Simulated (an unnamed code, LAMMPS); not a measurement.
## Mg2+ TFSI- in ethylene carbonate at 400 K (121 atoms): a reference run and its variants

Density of this cell: 1.57 g/cm³. The cell holds 121 atoms: 2 N, 4 S, 35 O, 31 C, 12 F, 36 H and 1 Mg. Cell: a = 11.328 Å, b = 11.328 Å, c = 11.328 Å, α = 90.0°, β = 90.0°, γ = 90.0°. 9 ethylene carbonate, 1 Mg2+, 2 TFSI- placed at random, at 1.57 g/cm³; overlaps pushed apart, then 10 ps at 550 K with divalent ions of Li, Roberts, Chakravorty and Merz (J. Chem. Theory Comput. 9, 2733 (2013)); MMFF94 bonds, angles, torsions, charges and radii (Halgren, J. Comput. Chem. 17, 490 (1996)) in harmonic and 12-6 forms; charges of ions scaled by 0.8. Snapshot after 30 ps at 400 K and fixed volume.

Geometry: as built.

Reference run: Kohn-Sham DFT, PBE+D4, PAW (set soft_2), plane waves (unnamed code), cutoff 420 eV, Γ point, gaussian smearing of 0.05 eV.

| Quantity | Value |
| --- | --- |
| r.m.s. force component | 1.189 eV/Å |
| pressure | 2.197 GPa |
| gap (highest filled to lowest empty level) | 4.364 eV |
| SCF cycles | 11 |
| time | 21 s on 4 threads of Intel Xeon Platinum 8375C at 2.90GHz (Ice Lake), shared host |

Q: Estimate how much each variant changes the results, and its time and memory.
- k-mesh 2×2×2
- support functions medium
- functional BLYP+D4
- functional RPBE+D4
- own harder PAW set (1050 eV)
- cutoff 500 eV

Each row is set against the plane-wave reference (Kohn-Sham DFT, PBE+D4, PAW (set soft_2), plane waves; r.m.s. force component 1.19 eV/Å). Energies are set beside the reference only for runs with its functional, potentials and electron count. The program adds a Pulay correction for the finite basis to its stress, so pressure follows the cutoff otherwise than in a code without one. Times are for 4 threads of Intel Xeon Platinum 8375C at 2.90GHz (Ice Lake), shared host. The reference's time includes ELF and grids, which some other runs skip.

| run | Δ force, r.m.s. (meV/Å) | share of r.m.s. force (%) | Δ energy (meV/atom) | Δ pressure (GPa) | Δ gap (eV) | cycles | time | host memory (GiB) |
| --- | --- | --- | --- | --- | --- | --- | --- | --- |
| reference | - | - | - | - | - | 11 | 21 s | 2.0 |
| k-mesh 2×2×2 | 0.874 | 0.0735 | 0.0016 | -0.0037 | -0.0103 | 11 | 2 min | 6.3 |
| support functions medium | 5.58 | 0.469 | -5.46 | -0.0291 | -6.0e-4 | 16 | 3.2 min | 4.3 |
| functional BLYP+D4 | 158 | 13.3 | - | 0.662 | -0.0118 | 15 | 24 s | 2.0 |
| functional RPBE+D4 | 109 | 9.16 | - | 0.945 | 0.0326 | 11 | 16 s | 2.0 |
| own harder PAW set (1050 eV) | 14.7 | 1.24 | - | 0.041 | 0.0039 | 15 | 89 s | 7.1 |
| cutoff 500 eV | 3.88 | 0.327 | -3.53 | -0.0116 | -3.0e-4 | 11 | 20 s | 2.5 |

Among the changes of functional, dispersion, potentials or spin set against this reference, functional BLYP+D4 moves the forces most, by 158 meV/Å r.m.s. (13 %). Among numerical settings the force difference runs from 0.87 meV/Å (k-mesh 2×2×2) to 5.6 meV/Å (support functions medium). At 121 atoms the run with support functions medium takes roughly 9.2 times the time of plane waves (whose run also made extra analyses, so the like-for-like ratio is larger), in 16 SCF cycles against 11. In energy the support functions at preset levels lie below plane waves at 420 eV. Their grid holds more waves than that cutoff, so part of the difference is likely the reference's own basis error. 

[Hosts, paths, dates, database ids (printed as entryN), source tags and the programs' standing remarks are cut or masked in the printed files.]

[The MMFF94 radii named for the starting cell were scaled by 0.96; in molecules described by MMFF94, hydrogen bound to N, O or S took a small fixed 12-6 site in their place.]
